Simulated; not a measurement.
All by the program, LDA, independent particles, without spin-orbit coupling, without spin polarisation; meshes and broadenings differ.

Task: Order these by least direct gap, lowest first.
A. LiF (Fm-3m), 8.2 Å³ an atom
B. SrLi2SnS4 (I-42m), 21.9 Å³ an atom
C. BaZnPF (P4/nmm), 20.4 Å³ an atom
D. Li2HfF6 (P-31m), 11.1 Å³ an atom

Result: C (0.27 eV), B (2.46 eV), D (7.54 eV), A (8.84 eV).

For reference: Li2HfF6, least direct gap 7.54 eV, ε∞ = 2.55 along the first axis, strongest peak along the first axis at 8.24 eV; LiF, least direct gap 8.84 eV, ε∞ = 2.15 along the first axis, strongest peak along the first axis at 19.05 eV; SrLi2SnS4, least direct gap 2.46 eV, ε∞ = 6.12 along the first axis, strongest peak along the first axis at 5.33 eV; BaZnPF, least direct gap 0.27 eV, ε∞ = 9.45 along the first axis, strongest peak along the first axis at 3.15 eV.

Wall times in the study that this comes from, which may hold more runs than are used here (cutoff 420 eV), on shared hosts:

| run | level | formula | atoms | k-mesh | dense mesh | hardware | wall time |
| --- | --- | --- | --- | --- | --- | --- | --- |
| SCF and bands | PBE | Li2HfF6 | 9 | 5×5×5 | – | 4 threads of AMD EPYC 7R13 (Zen 3) | 2.3 s |
| SCF and optical response | LDA | Li2HfF6 | 9 | 5×5×5 | 6×6×5 | 4 threads of AMD EPYC 7R13 (Zen 3) | 36 s |
| SCF and bands | PBE | LiF | 2 | 10×10×10 | – | 4 threads of Intel Xeon 6975P-C (Granite Rapids) | 0.33 s |
| SCF and optical response | LDA | LiF | 2 | 10×10×10 | 12×12×12 | 4 threads of Intel Xeon 6975P-C (Granite Rapids) | 1.3 s |
| SCF and bands | PBE | SrLi2SnS4 | 8 | 5×5×5 | – | 4 threads of Intel Xeon 6975P-C (Granite Rapids) | 5.5 s |
| SCF and optical response | LDA | SrLi2SnS4 | 8 | 5×5×5 | 6×6×6 | 4 threads of Intel Xeon 6975P-C (Granite Rapids) | 39 s |
| SCF and bands | PBE | BaZnPF | 8 | 6×6×3 | – | 4 threads of AMD EPYC 9R14 (Zen 4) | 10 s |
| SCF and optical response | LDA | BaZnPF | 8 | 6×6×3 | 6×6×4 | 4 threads of AMD EPYC 9R14 (Zen 4) | 42 s |
